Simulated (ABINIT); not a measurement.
# KBr (Pm-3m): G0W0 with ABINIT, start to end, part 2 of 3

How does a plane-wave GW calculation on KBr (Pm-3m) run from the first input to the gap?

ABINIT 10.8.3; LDA and many-body steps on it, plane waves. Known limits of the many-body steps: not at the basis limit; no spin-orbit coupling; coarse k mesh.

So far. Step 2 (Ground state): The gap is indirect, with the least direct gap 0.27 eV higher.

### Step 3. Bands along the symmetry lines

Level of this step: DFT, LDA, plane waves, norm-conserving pseudopotentials (ABINIT).

Levels along a band path, at the cheap level, show where the edges lie and whether the meshes to come will hold them.

File run.abi:

```
acell 3*1.0 Angstrom
rprim 
  4.043499000000 0.000000000000 0.000000000000
  0.000000000000 4.043499000000 0.000000000000
  0.000000000000 0.000000000000 4.043499000000
ntypat 2
znucl 19 35
natom 2
typat 1 2
xred 
  0.000000000000 0.000000000000 0.000000000000
  0.500000000000 0.500000000000 0.500000000000
pp_dirpath "pseudos"
pseudos "K.upf, Br.upf"
ecut 32
iscf -2
irdden 1
kptopt 0
nkpt 50
kpt 
  0.00000000 0.00000000 0.00000000
  0.00000000 0.06250000 0.00000000
  0.00000000 0.12500000 0.00000000
  0.00000000 0.18750000 0.00000000
  0.00000000 0.25000000 0.00000000
  0.00000000 0.31250000 0.00000000
  0.00000000 0.37500000 0.00000000
  0.00000000 0.43750000 0.00000000
  0.00000000 0.50000000 0.00000000
  0.06250000 0.50000000 0.00000000
  0.12500000 0.50000000 0.00000000
  0.18750000 0.50000000 0.00000000
  0.25000000 0.50000000 0.00000000
  0.31250000 0.50000000 0.00000000
  0.37500000 0.50000000 0.00000000
  0.43750000 0.50000000 0.00000000
  0.50000000 0.50000000 0.00000000
  0.43750000 0.43750000 0.00000000
  0.37500000 0.37500000 0.00000000
  0.31250000 0.31250000 0.00000000
  0.25000000 0.25000000 0.00000000
  0.18750000 0.18750000 0.00000000
  0.12500000 0.12500000 0.00000000
  0.06250000 0.06250000 0.00000000
  0.00000000 0.00000000 0.00000000
  0.06250000 0.06250000 0.06250000
  0.12500000 0.12500000 0.12500000
  0.18750000 0.18750000 0.18750000
  0.25000000 0.25000000 0.25000000
  0.31250000 0.31250000 0.31250000
  0.37500000 0.37500000 0.37500000
  0.43750000 0.43750000 0.43750000
  0.50000000 0.50000000 0.50000000
  0.43750000 0.50000000 0.43750000
  0.37500000 0.50000000 0.37500000
  0.31250000 0.50000000 0.31250000
  0.25000000 0.50000000 0.25000000
  0.18750000 0.50000000 0.18750000
  0.12500000 0.50000000 0.12500000
  0.06250000 0.50000000 0.06250000
  0.00000000 0.50000000 0.00000000
  0.50000000 0.50000000 0.50000000
  0.50000000 0.50000000 0.43750000
  0.50000000 0.50000000 0.37500000
  0.50000000 0.50000000 0.31250000
  0.50000000 0.50000000 0.25000000
  0.50000000 0.50000000 0.18750000
  0.50000000 0.50000000 0.12500000
  0.50000000 0.50000000 0.06250000
  0.50000000 0.50000000 0.00000000
istwfk *1
nband 15
nbdbuf 2
tolwfr 1e-08
nstep 40
prtwf 0
prtvol 0
indata_prefix "in"
outdata_prefix "out"
tmpdata_prefix "tmp"
```

The run is started by

```
$ OMP_NUM_THREADS=1 mpirun -n 4 abinit run.abi > log
```

Numbers of over 12 decimals in the logs are rounded to 6 here.

Log:

```text
.Version 10.8.3 of ABINIT. v10.8.2 released Aug 2026.

 Symmetries : space group Pm -3 m (#221); Bravais cP (primitive cubic)
[... echo of the input left out ...]
== DATASET  1 ==================================================================
-   mpi_nproc: 4, omp_nthreads: 1 (-1 if OMP is not activated)

--- !DatasetInfo
iteration_state: {dtset: 1, }
dimensions: {natom: 2, nkpt: 50, mband: 15, nsppol: 1, nspinor: 1, nspden: 1, mpw: 3900, }
cutoff_energies: {ecut:  32.0, pawecutdg:  -1.0, }
electrons: {nelect:   1.60000000E+01, charge:   0.00000000E+00, occopt:   1.00000000E+00, tsmear:   1.00000000E-02, }

 Real(R)+Recip(G) space primitive vectors, cartesian coordinates (Bohr,Bohr^-1):
 R(1)=  7.6411057  0.0000000  0.0000000  G(1)=  0.1308711  0.0000000  0.0000000
 R(2)=  0.0000000  7.6411057  0.0000000  G(2)=  0.0000000  0.1308711  0.0000000
 R(3)=  0.0000000  0.0000000  7.6411057  G(3)=  0.0000000  0.0000000  0.1308711
 Unit cell volume ucvol=  4.4613739E+02 bohr^3
 Angles (23,13,12)=  9.00000000E+01  9.00000000E+01  9.00000000E+01 degrees

 getcut: wavevector=  0.0000  0.0000  0.0000  ngfft=  40  40  40
         ecut(hartree)=     32.000   => boxcut(ratio)=   2.05572

--- Pseudopotential description ------------------------------------------------
- K Generated using ONCVPSP code by D. R. Hamann
- 19.00000   9.00000  180309                  znucl, zion, pspdat
12 -1012 2 -1 2170                            pspcod,pspxc,lmax,lloc,mmax
     nproj     2     2     2
  pspatm : epsatm=    8.21740868
         --- l  ekb(1:nproj) -->
             0   10.940065    0.829722
             1    4.437415    0.568178
             2   -3.386874   -1.066382
 pspatm: atomic psp has been read  and splines computed

- Br Generated using ONCVPSP code by D. R. Hamann
- 35.00000   7.00000  180309                  znucl, zion, pspdat
12 -1012 2 -1 1084                            pspcod,pspxc,lmax,lloc,mmax
     nproj     2     2     2
  pspatm : epsatm=   10.24179696
         --- l  ekb(1:nproj) -->
[...]
pspatm: atomic psp has been read  and splines computed

--------------------------------------------------------------------------------

================================================================================
 prteigrs : about to open file out_EIG
 Non-SCF case, kpt    1 (  0.00000  0.00000  0.00000), residuals and eigenvalues=
  5.40E-09  8.34E-09  1.90E-09  2.81E-09  6.07E-09  2.79E-09  4.18E-09  8.68E-09
  6.27E-09  2.71E-09  7.16E-09  6.80E-09  9.85E-09  1.15E-06  4.07E-07
 -1.0065E+00 -4.3803E-01 -4.0435E-01 -4.0435E-01 -4.0435E-01  2.4475E-02
  2.4475E-02  2.4475E-02  1.6197E-01  2.3988E-01  2.3988E-01  3.8272E-01
[...]
Non-SCF case, kpt    2 (  0.00000  0.06250  0.00000), residuals and eigenvalues=
  9.87E-09  6.56E-09  4.15E-09  5.93E-09  2.68E-09  6.95E-09  2.12E-09  4.55E-09
[...]
7.88E-09  6.59E-09  2.82E-09  7.71E-09  4.22E-09  6.45E-09  1.57E-09  3.35E-09
  6.81E-09  4.18E-09  9.61E-09  5.08E-09  6.93E-09  8.00E-09  6.26E-06
[...]
Non-SCF case, kpt   49 (  0.50000  0.50000  0.06250), residuals and eigenvalues=
[...]
Non-SCF case, kpt   50 (  0.50000  0.50000  0.00000), residuals and eigenvalues=
[...]
-1.0057E+00 -4.2910E-01 -4.0995E-01 -4.0995E-01 -4.0300E-01 -1.7839E-02
 -1.7839E-02  3.4326E-02  2.1484E-01  2.6362E-01  3.2307E-01  3.2307E-01
[...]
--- !ResultsGS
iteration_state: {dtset: 1, }
comment   : Summary of ground state results
lattice_vectors:
- [  7.6411057,   0.0000000,   0.0000000, ]
- [  0.0000000,   7.6411057,   0.0000000, ]
- [  0.0000000,   0.0000000,   7.6411057, ]
lattice_lengths: [   7.64111,    7.64111,    7.64111, ]
lattice_angles: [ 90.000,  90.000,  90.000, ] # degrees, (23, 13, 12)
lattice_volume:   4.4613739E+02
convergence: {deltae:  0.000E+00, res2:  0.000E+00, residm:  9.989E-09, diffor:  0.000E+00, }
etotal    :  -4.58274538E+01
entropy   :   0.00000000E+00
fermie    :   3.43260101E-02
cartesian_stress_tensor: null
pressure_GPa: null
xred      :
- [  0.0000E+00,   0.0000E+00,   0.0000E+00,  K]
- [  5.0000E-01,   5.0000E-01,   5.0000E-01, Br]
cartesian_forces: null
force_length_stats: {min: null, max: null, mean: null, }

 Integrated electronic density in atomic spheres:
 ------------------------------------------------
 Atom  Sphere_radius  Integrated_density
[...]
================================================================================

 ----iterations are completed or convergence reached----

 Mean square residual over all n,k,spin=   61.713E-10; max=  99.886E-10
 reduced coordinates (array xred) for    2 atoms
       0.000000000000      0.000000000000      0.000000000000
       0.500000000000      0.500000000000      0.500000000000

 cartesian coordinates (angstrom) at end:
    1      0.000000     0.000000     0.000000
    2      2.021749     2.021749     2.021749
 length scales=  1.889726125908  1.889726125908  1.889726125908 bohr
              =  1.000000000000  1.000000000000  1.000000000000 angstroms
 prteigrs : about to open file out_EIG
 Eigenvalues (hartree) for nkpt=  50  k points:
 kpt#   1, nband= 15, wtk=  1.00000, kpt=  0.0000  0.0000  0.0000 (reduced coord)
[...]
kpt#   2, nband= 15, wtk=  1.00000, kpt=  0.0000  0.0625  0.0000 (reduced coord)
[...]
kpt#   3, nband= 15, wtk=  1.00000, kpt=  0.0000  0.1250  0.0000 (reduced coord)
[...]
kpt#  49, nband= 15, wtk=  1.00000, kpt=  0.5000  0.5000  0.0625 (reduced coord)
  -1.00566   -0.42893   -0.40990   -0.40990   -0.40322   -0.01789   -0.01789    0.03162
   0.21699    0.26821    0.32168    0.32168    0.39708    0.39708    0.42833
 kpt#  50, nband= 15, wtk=  1.00000, kpt=  0.5000  0.5000  0.0000 (reduced coord)
  -1.00568   -0.42910   -0.40995   -0.40995   -0.40300   -0.01784   -0.01784    0.03433
   0.21484    0.26362    0.32307    0.32307    0.39809    0.39810    0.43185

== END DATASET(S) ==============================================================
================================================================================

 -outvars: echo values of variables after computation  --------
            nband          15
             nkpt          50
          spgroup         221
 [... the other variables as echoed above ...]

 Calculation completed.
```

Elapsed: 12 s, on 4 MPI ranks of Intel Xeon 6975P-C (Granite Rapids), shared host; peak memory 0.35 GiB; 46 s of CPU time.

This step gave:

| Quantity | Value |
| --- | --- |
| gap | 3.473 eV |
| k of the valence top | 0.5, 0.5, 0 |
| k of the conduction bottom | 0, 0, 0 |
| least direct gap | 3.741 eV |

The gap is 3.473 eV, as in the run before at this level.

The electronic bands at the labelled points (eV, zero at the top of the highest filled band; v1 is the highest filled band, c1 the lowest empty one):

| point | v4 | v3 | v2 | v1 | c1 | c2 | c3 | c4 |
| --- | --- | --- | --- | --- | --- | --- | --- | --- |
| Γ | -11.94 | -0.27 | -0.27 | -0.27 | 3.47 | 5.59 | 5.59 | 9.48 |
| halfway | -11.87 | -1.29 | -0.26 | -0.26 | 4.70 | 6.06 | 6.70 | 9.34 |
| X | -11.79 | -2.02 | -0.24 | -0.24 | 6.14 | 6.90 | 7.35 | 8.72 |
| halfway | -11.91 | -1.74 | -0.90 | -0.13 | 5.87 | 6.38 | 8.00 | 8.49 |
| M | -11.90 | -1.42 | -1.42 | 0.00 | 4.91 | 6.24 | 7.86 | 7.86 |
| halfway | -11.85 | -1.25 | -0.94 | -0.19 | 5.44 | 6.33 | 7.40 | 8.55 |
| Γ | -11.94 | -0.27 | -0.27 | -0.27 | 3.47 | 5.59 | 5.59 | 9.48 |
| halfway | -11.87 | -1.09 | -0.93 | -0.93 | 6.31 | 7.14 | 7.14 | 7.80 |
| R | -12.05 | -1.46 | -1.46 | -1.46 | 7.11 | 7.11 | 7.11 | 9.17 |
| halfway | -11.97 | -1.59 | -0.92 | -0.81 | 6.29 | 6.88 | 7.35 | 8.17 |
| X | -11.79 | -2.02 | -0.24 | -0.24 | 6.14 | 6.90 | 7.35 | 8.72 |
| jump to R | -12.05 | -1.46 | -1.46 | -1.46 | 7.11 | 7.11 | 7.11 | 9.17 |
| halfway | -11.98 | -1.44 | -1.44 | -0.82 | 5.78 | 7.43 | 7.43 | 7.77 |
| M | -11.90 | -1.42 | -1.42 | 0.00 | 4.91 | 6.24 | 7.86 | 7.86 |

The electronic bands as a text plot (rows in eV, shown from -8.0 to 8.5 only):

```
    8.1 |           ++++++++            ++ ++     +++       +   +
    7.4 |     ++++++        ++          +++++++++++++   ++++++++
    6.8 |   +++++++           +       ++  ++++  ++++++++++++   +
    6.1 | ++++ +++++++++++++++++++ +++  ++        +++   ++  ++  +
    5.4 |++  ++      +  ++++++  +++   ++                      ++
    4.7 |   +         ++      +      +                          +
    4.0 | ++                   +++ ++
    3.3 |+                        +
    2.6 |
    2.0 |
    1.3 |
    0.6 |
   -0.1 |****************************                 ****     **
   -0.8 | **      ***       ****     ******       ******    ***
   -1.5 |   **      **********            ************    *******
   -2.2 |     ******                                  ****
   -2.9 |
   -3.5 |
   -4.2 |
   -4.9 |
   -5.6 |
   -6.3 |
   -7.0 |
   -7.7 |
         Γ      X      M          Γ            R        X|R     M
```

### Step 4. Empty states on the mesh, 2×2×2 mesh, 39 bands

The sums over transitions need many empty states on a uniform mesh; this step solves for them.

File run.abi:

```
acell 3*1.0 Angstrom
rprim 
  4.043499000000 0.000000000000 0.000000000000
  0.000000000000 4.043499000000 0.000000000000
  0.000000000000 0.000000000000 4.043499000000
ntypat 2
znucl 19 35
natom 2
typat 1 2
xred 
  0.000000000000 0.000000000000 0.000000000000
  0.500000000000 0.500000000000 0.500000000000
pp_dirpath "pseudos"
pseudos "K.upf, Br.upf"
ecut 32
ngkpt 2 2 2
nshiftk 1
shiftk 0 0 0
kptopt 1
chksymbreak 0
iscf -2
irdden 1
istwfk *1
nband 39
nbdbuf 4
tolwfr 1e-09
nstep 60
prtvol 0
indata_prefix "in"
outdata_prefix "out"
tmpdata_prefix "tmp"
```

Log:

```text
.Version 10.8.3 of ABINIT. v10.8.2 released Aug 2026.

 Symmetries : space group Pm -3 m (#221); Bravais cP (primitive cubic)
[... echo of the input left out ...]
== DATASET  1 ==================================================================
-   mpi_nproc: 4, omp_nthreads: 1 (-1 if OMP is not activated)

--- !DatasetInfo
iteration_state: {dtset: 1, }
dimensions: {natom: 2, nkpt: 4, mband: 39, nsppol: 1, nspinor: 1, nspden: 1, mpw: 3900, }
cutoff_energies: {ecut:  32.0, pawecutdg:  -1.0, }
electrons: {nelect:   1.60000000E+01, charge:   0.00000000E+00, occopt:   1.00000000E+00, tsmear:   1.00000000E-02, }

 Real(R)+Recip(G) space primitive vectors, cartesian coordinates (Bohr,Bohr^-1):
 R(1)=  7.6411057  0.0000000  0.0000000  G(1)=  0.1308711  0.0000000  0.0000000
 R(2)=  0.0000000  7.6411057  0.0000000  G(2)=  0.0000000  0.1308711  0.0000000
 R(3)=  0.0000000  0.0000000  7.6411057  G(3)=  0.0000000  0.0000000  0.1308711
 Unit cell volume ucvol=  4.4613739E+02 bohr^3
 Angles (23,13,12)=  9.00000000E+01  9.00000000E+01  9.00000000E+01 degrees

 getcut: wavevector=  0.0000  0.0000  0.0000  ngfft=  40  40  40
         ecut(hartree)=     32.000   => boxcut(ratio)=   2.05572

--- Pseudopotential description ------------------------------------------------
- K Generated using ONCVPSP code by D. R. Hamann
- 19.00000   9.00000  180309                  znucl, zion, pspdat
12 -1012 2 -1 2170                            pspcod,pspxc,lmax,lloc,mmax
     nproj     2     2     2
  pspatm : epsatm=    8.21740868
         --- l  ekb(1:nproj) -->
             0   10.940065    0.829722
             1    4.437415    0.568178
             2   -3.386874   -1.066382
 pspatm: atomic psp has been read  and splines computed

- Br Generated using ONCVPSP code by D. R. Hamann
- 35.00000   7.00000  180309                  znucl, zion, pspdat
12 -1012 2 -1 1084                            pspcod,pspxc,lmax,lloc,mmax
     nproj     2     2     2
  pspatm : epsatm=   10.24179696
         --- l  ekb(1:nproj) -->
[...]
pspatm: atomic psp has been read  and splines computed

--------------------------------------------------------------------------------

================================================================================
 prteigrs : about to open file out_EIG
 Non-SCF case, kpt    1 (  0.00000  0.00000  0.00000), residuals and eigenvalues=
  7.40E-10  6.29E-10  6.39E-11  4.15E-10  8.98E-10  5.63E-11  5.46E-10  9.83E-10
  7.12E-10  6.03E-11  4.96E-10  1.87E-10  2.93E-10  6.25E-10  5.65E-10  9.53E-10
  1.94E-10  5.57E-10  9.72E-10  2.17E-10  3.66E-10  6.36E-10  1.10E-10  3.89E-10
[...]
3.20E-10  8.91E-10  5.28E-10  3.89E-10  6.89E-10  6.94E-10  3.33E-06
 -1.0065E+00 -4.3803E-01 -4.0435E-01 -4.0435E-01 -4.0435E-01  2.4475E-02
  2.4475E-02  2.4475E-02  1.6197E-01  2.3988E-01  2.3988E-01  3.8272E-01
  3.8272E-01  3.8272E-01  4.8103E-01  4.8103E-01  5.4582E-01  5.4582E-01
  5.4582E-01  6.2457E-01  6.2457E-01  6.2457E-01  6.3596E-01  6.3596E-01
  6.3596E-01  7.6634E-01  8.0134E-01  8.0134E-01  8.7976E-01  9.9411E-01
  9.9411E-01  9.9411E-01  1.1057E+00  1.1057E+00  1.1057E+00  1.1175E+00
[...]
prteigrs : prtvol=0 or 1, do not print more k-points.

--- !ResultsGS
iteration_state: {dtset: 1, }
comment   : Summary of ground state results
lattice_vectors:
- [  7.6411057,   0.0000000,   0.0000000, ]
- [  0.0000000,   7.6411057,   0.0000000, ]
- [  0.0000000,   0.0000000,   7.6411057, ]
lattice_lengths: [   7.64111,    7.64111,    7.64111, ]
lattice_angles: [ 90.000,  90.000,  90.000, ] # degrees, (23, 13, 12)
lattice_volume:   4.4613739E+02
convergence: {deltae:  0.000E+00, res2:  0.000E+00, residm:  9.968E-10, diffor:  0.000E+00, }
etotal    :  -4.58274538E+01
entropy   :   0.00000000E+00
fermie    :   3.43260101E-02
cartesian_stress_tensor: null
pressure_GPa: null
xred      :
- [  0.0000E+00,   0.0000E+00,   0.0000E+00,  K]
- [  5.0000E-01,   5.0000E-01,   5.0000E-01, Br]
cartesian_forces: null
force_length_stats: {min: null, max: null, mean: null, }

 Integrated electronic density in atomic spheres:
 ------------------------------------------------
 Atom  Sphere_radius  Integrated_density
[...]
================================================================================

 ----iterations are completed or convergence reached----

 Mean square residual over all n,k,spin=   49.875E-11; max=  99.685E-11
 reduced coordinates (array xred) for    2 atoms
       0.000000000000      0.000000000000      0.000000000000
       0.500000000000      0.500000000000      0.500000000000

 cartesian coordinates (angstrom) at end:
    1      0.000000     0.000000     0.000000
    2      2.021749     2.021749     2.021749
 length scales=  1.889726125908  1.889726125908  1.889726125908 bohr
              =  1.000000000000  1.000000000000  1.000000000000 angstroms
 prteigrs : about to open file out_EIG
 Eigenvalues (hartree) for nkpt=   4  k points:
 kpt#   1, nband= 39, wtk=  0.12500, kpt=  0.0000  0.0000  0.0000 (reduced coord)
[...]
0.54582    0.54582    0.54582    0.62457    0.62457    0.62457    0.63596    0.63596
   0.63596    0.76634    0.80134    0.80134    0.87976    0.99411    0.99411    0.99411
   1.10569    1.10569    1.10569    1.11747    1.11747    1.19457    1.19498
 prteigrs : prtvol=0 or 1, do not print more k-points.

== END DATASET(S) ==============================================================
================================================================================

 -outvars: echo values of variables after computation  --------
            nband          39
             nkpt           4
          spgroup         221
 [... the other variables as echoed above ...]

 Calculation completed.
```

Wall time 4.6 s (4 MPI ranks); peak memory 0.32 GiB.

This step gave:

```
gap                                                           : 3.473 eV
k of the valence top                                          : 0.5, 0.5, 0
k of the conduction bottom                                    : 0, 0, 0
least direct gap                                              : 3.741 eV
k points computed                                             : 4
lowest point of the top converged band, above the valence top : 25.32 eV
```

On this mesh the gap is 3.473 eV.

[end of part 2 of 3]

[Paths, hosts, dates, memory and timing lines, banners, echoed tables and standing remarks are left out of the program output.]

[Logs are printed without paths, hosts, clocks, repeated set-up lines and the standing remarks that a program may print on its own settings, such as how far it seeks lower states.]

[Runs of the session that timed out or met a known fault of the program may be left out.]

[Hosts, paths, dates, database ids (printed as entryN), source tags and the programs' standing remarks are cut or masked in the printed files.]

[G0W0 gaps are taken among the corrected bands and points alone; a level outside them can change the order at an edge.]

[Where the unnamed code stands beside ABINIT at settings called matched, ABINIT's density can come from a denser mesh and the files from another edition; pairs whose starting gaps differed by over 0.03 eV were left out, so agreement reads better than it is.]
